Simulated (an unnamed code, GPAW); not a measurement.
**Energy-loss spectra of PbO2 (model structure) at finite momentum**

What would EELS show for PbO2 (model structure) at finite q? The cell was made here by substitution or stacking, whether or not such a phase is known. The cell is first relaxed with the unnamed code.

Method: DFT, PBE, plane-wave PAW (GPAW data sets), scalar-relativistic, RPA, finite momentum transfer, in GPAW 26.7.0.

## Step 1: Set-up

The cell holds 3 atoms: 1 Pb and 2 O. Cell: a = 3.309 Å, b = 3.309 Å, c = 27.956 Å, α = 90.0°, β = 90.0°, γ = 60.0°. All Sn replaced by Pb in a single layer of SnO2. Vacuum lies along c. The height across the vacuum is the one that the program set for its solve, not the one typed.

## Step 2: Relaxation

Spectra hang on bond lengths, so the cell is first brought to its minimum.

This step: DFT, PBE, plane-wave PAW, default files, scalar-relativistic, relaxation (unnamed code).

Input file input.yaml:

```yaml
crystal:
  lattice:
    - [3.3093720308, -2.9e-09, 0.0]
    - [1.6546860179, 2.8660002478, 0.0]
    - [0.0, 0.0, 18.03074667]
  atoms:
    - { symbol: Pb, position: [0.3333333333, 0.3333333333, 0.5] }
    - { symbol: O, position: [0.0, 0.0, 0.44237743] }
    - { symbol: O, position: [0.6666666667, 0.6666666667, 0.55762257] }
  periodic: [true, true, false]
kpoints:
  mp_grid: { grid: [8, 8, 1] }
scf:
  occupations: { method: fermi_dirac, width: 0.05 }
hamiltonian:
  xc: pbe
output:
  forces: true
  stress: true
relax:
  f_tol: 0.02
  max_steps: 50
  cell: {}
```

Run with:

```
$ dft run input.yaml --threads 1 --pin off --max-ram 4096MiB --backend cpu --events-out ev --progress --plain --runs-dir out
```

Numbers of over 12 decimals in the logs are rounded to 6 here.

What it wrote:

```text
[...]
F+E_penalty+E_count = -13038.43642449 eV   max|allowed force component| = 3.932e-4 eV/Å   (the final SCF, on the basis selected at the relaxed cell)
  cell:  # Å, volume = 282.0623 Å³
    - [3.413268, -2.984211569807328e-9, 0]
    - [1.706634, 2.955977, 0]
    - [0, 0, 27.955912]
  atoms:
    - { symbol: Pb, position: [0.333333, 0.333333, 0.322485] }
    - { symbol: O, position: [4.444612198721853e-19, 0, 0.284500] }
    - { symbol: O, position: [0.666667, 0.666667, 0.360471] }
[key lines of the parts left out:]
SCF converged after 5 iterations
Free energy (F): -13038.436424 eV
Fermi energy:    -7.365863 eV
P = ½ c Tr σ = 0.0266 N/m
```

Elapsed: 16 s, on 1 thread of Arm Neoverse V2, shared host; peak memory 0.44 GiB.

With the open boundary the program solves in a cell lengthened to 28.0 Å along the normal; volumes below are of that cell.

The steps of the relaxation:

```
step  energy less that of the first step (eV)  largest force component (eV/Å)  volume (Å³)
   1                                   0.0000                          0.8318       265.15
   2                                  -0.1234                          0.0346       279.37
   3                                  -0.1233                          0.0228       281.21
   4                                  -0.1234                          0.0028       281.12
  5*                                  -0.1357                          0.0017       281.12
   6                                  -0.1355                          0.0004       282.06
  7*                                  -0.1359                          0.0004       282.06
```

Relaxation steps marked * repeat the geometry before them on a plane-wave basis chosen anew for their cell, so energy and pressure can jump there.

Forces are held to the 12 operations that the run works with; a distortion that breaks them can't arise in this run.

```
cell as run  before  after  change
      a (Å)   3.309  3.413  +3.1 %
      b (Å)   3.309  3.413  +3.1 %
```

The atoms that moved most (Å, along periodic axes as changes of fractional coordinates times the final cell, across vacuum about the mean position):

```
atom     dx     dy      dz  length
  O3  0.000  0.000   0.023   0.023
  O2  0.000  0.000  -0.023   0.023
```

The relaxed structure:

```cif
data_structure
_symmetry_space_group_name_H-M 'P 1'
_symmetry_Int_Tables_number 1
_cell_length_a 3.4133
_cell_length_b 3.4133
_cell_length_c 27.9559
_cell_angle_alpha 90.000
_cell_angle_beta 90.000
_cell_angle_gamma 60.000
_cell_volume 282.06
loop_
_atom_site_label
_atom_site_type_symbol
_atom_site_fract_x
_atom_site_fract_y
_atom_site_fract_z
_atom_site_occupancy
Pb1 Pb 0.33333 0.33333 0.32249 1
O2 O 0.00000 0.00000 0.28450 1
O3 O 0.66667 0.66667 0.36047 1
```

The relaxation ends with a largest force component of 3.9e-4 eV/Å.

## Step 3: Ground state

First the ground state: is it a metal or has it a gap?

This step: DFT, PBE, plane-wave PAW (GPAW data sets), scalar-relativistic, ground state (GPAW 26.7.0).

The cell differs from the one that the last finished run ended in (c 27.956 → 18.031 Å).

Input file gs.py:

```python
from ase import Atoms
from ase.dft.bandgap import bandgap
from gpaw import GPAW, PW, FermiDirac

atoms = Atoms(['Pb', 'O', 'O'],
              cell=[[3.413267869711, -0.000000002972, 0.000000000000],
                    [1.706633937429, 2.955976683605, 0.000000000000],
                    [0.000000000000, 0.000000000000, 18.030746670000]],
              scaled_positions=[[0.333333333333, 0.333333333333, 0.500000000000],
                                [0.000000000000, 1.000000000000, 0.441104759000],
                                [0.666666666667, 0.666666666667, 0.558895241000]],
              pbc=[True, True, False])
atoms.calc = GPAW(mode=PW(500), xc='PBE', kpts={'size': (8, 8, 1), 'gamma': True},
                  occupations=FermiDirac(0.05), maxiter=150, txt='gs.txt')
print('energy (eV)', atoms.get_potential_energy())
print('Fermi level (eV)', atoms.calc.get_fermi_level())
print('valence electrons', atoms.calc.get_number_of_electrons())
print('gap (eV)', bandgap(atoms.calc, output=None)[0])
print('direct gap (eV)', bandgap(atoms.calc, direct=True, output=None)[0])
atoms.calc.write('gs.gpw')
```

Run with:

```
$ OMP_NUM_THREADS=1 python gs.py
```

What it wrote:

```text
__  _  _
 | _ |_)|_||  |
 |__||  | ||/\| - 26.7.0

Versions:
  Python: 3.12.14
  ASE:    3.29.0
  Numpy:  2.5.5
  Scipy:  1.18.1
  Libxc:  7.0.0

Input parameters:
  mode=PW(ecut=500.0),
  kpts=MonkhorstPack(size=(8, 8, 1), gamma=True),
  maxiter=150,
  occupations=Occupations(name='fermi-dirac', width=0.05, fixmagmom=False),
  xc=XC(name='PBE')

Diagonalizing LCAO Hamiltonian
Converting LCAO to pw mode

            O

[...]
|         15 |         2.852 |     0.000 |
|         16 |         4.613 |     0.000 |

Gap: 1.300 eV
Transition (v -> c):
  (s=0, k=7, n=12, [0.50, 0.25, 0.00]) -> (s=0, k=0, n=13, [0.00, 0.00, 0.00])
Direct/indirect transitions are different
Direct gap: 1.642 eV
Transition at: (s=0, k=0, n=12, [0.00, 0.00, 0.00])
vacuum-level: 2.996  # V

--- standard output ---
energy (eV) -15.595279
Fermi level (eV) -4.372239
valence electrons 26.0
gap (eV) 1.300053
direct gap (eV) 1.642203
[key lines of the parts left out:]
Converged in 10 steps
Free energy:     -15.595279
dipole moment: (-17.705912, -10.222513, 0.000018)  # |e|*Ang
```

This step gave:

- energy: -15.60 eV
- Fermi energy: -4.372 eV
- gap on the k-mesh: 1.300 eV
- direct gap on the mesh: 1.642 eV
- electrons: 26

There is a gap, 1.30 eV on this mesh (points off the mesh can give less).

## Step 4: Bands for the response

The response needs many more empty bands than the density does.

This step: DFT, PBE, plane-wave PAW (GPAW data sets), scalar-relativistic, bands at fixed density (GPAW 26.7.0).

Input file nscf.py:

```python
from ase.dft.bandgap import bandgap
from gpaw import GPAW, FermiDirac

calc = GPAW('gs.gpw').fixed_density(kpts={'size': (19, 19, 1), 'gamma': True}, nbands=53, convergence={'bands': 47},
                                    occupations=FermiDirac(0.001), txt='nscf.txt')
print('gap (eV)', bandgap(calc, output=None)[0])
print('direct gap (eV)', bandgap(calc, direct=True, output=None)[0])
print('top band over the Fermi level (eV)', min(calc.get_eigenvalues(kpt=k)[46] for k in range(len(calc.get_ibz_k_points()))) - calc.get_fermi_level())
calc.write('full.gpw', mode='all')
```

Run with:

```
$ OMP_NUM_THREADS=1 python nscf.py
```

What it wrote:

```text
Diagonalizing LCAO Hamiltonian
Converting LCAO to pw mode
convergence criteria:
- Maximum integral of absolute [eigenst]ate change: 4e-08 eV^2 / valence electron
maximum number of iterations: 150

SCF iterations
|iter     |      energy | eigst |  dens |
|iter:   1||             | +3.54 |       |
|iter:   2||             | +2.16 |       |
|iter:   3||             | +1.29 |       |
[...]
|iter:  14||             | -6.59 |       |
|iter:  15||             | -7.01 |       |
|iter:  16||             | -7.44c|       |
SCF steps: 16
  __  _  _
 | _ |_)|_||  |
 |__||  | ||/\| - 26.7.0

Versions:
  Python: 3.12.14
  ASE:    3.29.0
  Numpy:  2.5.5
  Scipy:  1.18.1
  Libxc:  7.0.0

Input parameters:
  mode=PW(ecut=500.0),
  convergence={'bands': 47},
  gpts=array([18, 18, 96]),
  kpts=MonkhorstPack(size=(19, 19, 1), gamma=True),
  maxiter=150,
  nbands=53,
  occupations=Occupations(name='fermi-dirac', width=0.001, fixmagmom=False),
  parallel={},
  xc=XC(name='PBE')

--- standard output ---
gap (eV) 1.296991
direct gap (eV) 1.642203
top band over the Fermi level (eV) 22.022839
```

This step gave:

| Property | Result |
| --- | --- |
| gap on the k-mesh | 1.297 eV |

## Step 5: Loss at finite momentum

At finite momentum transfer the loss function −Im 1/ε shows plasmons and single-particle transitions.

This step: DFT, PBE, plane-wave PAW (GPAW data sets), scalar-relativistic, RPA, finite momentum transfer (GPAW 26.7.0).

Input file eels.py:

```python
import numpy as np
from gpaw.response.df import DielectricFunction

df = DielectricFunction('full.gpw', frequencies={'type': 'nonlinear', 'domega0': 0.03, 'omega2': 8},
                        ecut=60,
                        eta=0.1,
                        nbands=47,
                        truncation='2D',
                        txt='df.txt')
for i, q_c in enumerate([[0.1052631579, 0.0000000000, 0.0000000000], [0.2631578947, 0.0000000000, 0.0000000000], [0.5263157895, 0.0000000000, 0.0000000000]]):
    df.get_eels_spectrum(xc='RPA', q_c=np.array(q_c), filename=f'eels_{i}.csv')
```

Run with:

```
$ OMP_NUM_THREADS=1 python eels.py
```

What it wrote:

```text
Using integrator: PointIntegrator
NonLinearFrequencyDescriptor(from 0.000 to 43.235 eV, 446 points)
Nonperiodic BCs:  [False False  True]
Using integrator: PointIntegrator
NonLinearFrequencyDescriptor(from 0.000 to 43.235 eV, 446 points)
Nonperiodic BCs:  [False False  True]

Calculating chi0 body with:
    Ground state adapter containing:
    Number of spins: 1
    Number of kpoints: 361
    Number of irreducible kpoints: 40
    Number of completely occupied states: 13
    Number of partially occupied states: 13

    Linear response parametrization:
    q_c: [0.1052631579, 0.0, 0.0]
    Number of frequency points: 446
    Planewave cutoff: 60.0
    Number of bands: 47
    Number of planewaves: 187
    Broadening (eta): 0.1

Integrating chi0 body.

Symmetries of q_c:
    Direct symmetries (Uq -> q): 2
    Indirect symmetries (TUq -> q): 0
In total 2 allowed symmetries.

190 groups of equivalent kpoints. 47.368421% reduction.

Integral kind: spectral function
```

Read-outs, printed or worked out from the files:

- centre of weight of the strongest loss peak in the window: 8.362 eV

The loss function −Im 1/ε(q,E) has structure finer than the step of the table below, so its rows give means over 0.5 eV, whole bins alone (the curve runs from 0 to 21.9 eV). Peaks (eV: height): q = 0.22 Å⁻¹ 7.79: 0.857, 8.45: 0.849, 12.18: 0.596, 15.34: 0.564; q = 0.56 Å⁻¹ 9.28: 0.280, 15.63: 0.371, 18.50: 0.260; q = 1.12 Å⁻¹ 7.21: 0.0936, 11.25: 0.165, 16.03: 0.231.

The momentum lies along (0.87, -0.50, 0.00); shown as far as the bands summed reach, 22 eV; for a sheet the height is as the program scales it. Table of loss function −Im 1/ε(q,E) by energy loss; means over each step:

```
energy loss (eV)  q = 0.22 Å⁻¹  q = 0.56 Å⁻¹  q = 1.12 Å⁻¹
             0.5        9.2e-4        3.6e-4        1.8e-4
             1.0       0.00216        8.2e-4        5.4e-4
             1.5       0.00626       0.00200       0.00269
             2.0        0.0223       0.00608       0.00418
             2.5        0.0438        0.0242       0.00740
             3.0         0.101        0.0287       0.00996
             3.5         0.138        0.0402        0.0134
             4.0         0.128        0.0606        0.0167
             4.5         0.127        0.0526        0.0197
             5.0         0.108        0.0464        0.0330
             5.5        0.0964        0.0369        0.0357
             6.0         0.148        0.0367        0.0269
             6.5         0.153        0.0637        0.0289
             7.0         0.193         0.122        0.0567
             7.5         0.493         0.149        0.0509
             8.0         0.690         0.154        0.0373
             8.5         0.735         0.167        0.0517
             9.0         0.609         0.246        0.0475
             9.5         0.408         0.263        0.0489
            10.0         0.333         0.199        0.0531
            10.5         0.316         0.196        0.0632
            11.0         0.302         0.170         0.133
            11.5         0.433         0.195         0.146
            12.0         0.562         0.249         0.109
            12.5         0.543         0.261         0.106
            13.0         0.455         0.257         0.115
            13.5         0.453         0.314         0.150
            14.0         0.470         0.304         0.164
            14.5         0.484         0.330         0.200
            15.0         0.473         0.313         0.201
            15.5         0.506         0.357         0.209
            16.0         0.391         0.344         0.215
            16.5         0.294         0.289         0.174
            17.0         0.237         0.217         0.136
            17.5         0.261         0.209         0.131
            18.0         0.293         0.219         0.135
            18.5         0.295         0.242         0.129
            19.0         0.292         0.227         0.126
            19.5         0.258         0.231         0.134
            20.0         0.234         0.229         0.135
            20.5         0.222         0.224         0.137
            21.0         0.227         0.211         0.149
            21.5         0.254         0.222         0.151
```

## Step 6: What came out

```yaml
centre_of_weight_of_the_strongest_loss_peak_in_the_window: 8.36 eV
```

**Reading.** At q = 0.22 Å⁻¹ the loss function has distinct maxima near 7.8 eV, 8.4 eV, 12.2 eV and 15.3 eV. Heights and fine structure depend on the k-mesh and the broadening typed. Spin-orbit coupling is left out although heavy atoms are present. The window ends at 22 eV, and stronger loss can lie above it. Excitons are missing, and the PBE gap shifts the onset of loss.

[Machine, clock and banner lines and Python warnings are left out of the logs.]

[Logs are printed without paths, hosts, clocks, repeated set-up lines and the standing remarks that a program may print on its own settings, such as how far it seeks lower states.]

[Hosts, paths, dates, database ids (printed as entryN), source tags and the programs' standing remarks are cut or masked in the printed files.]
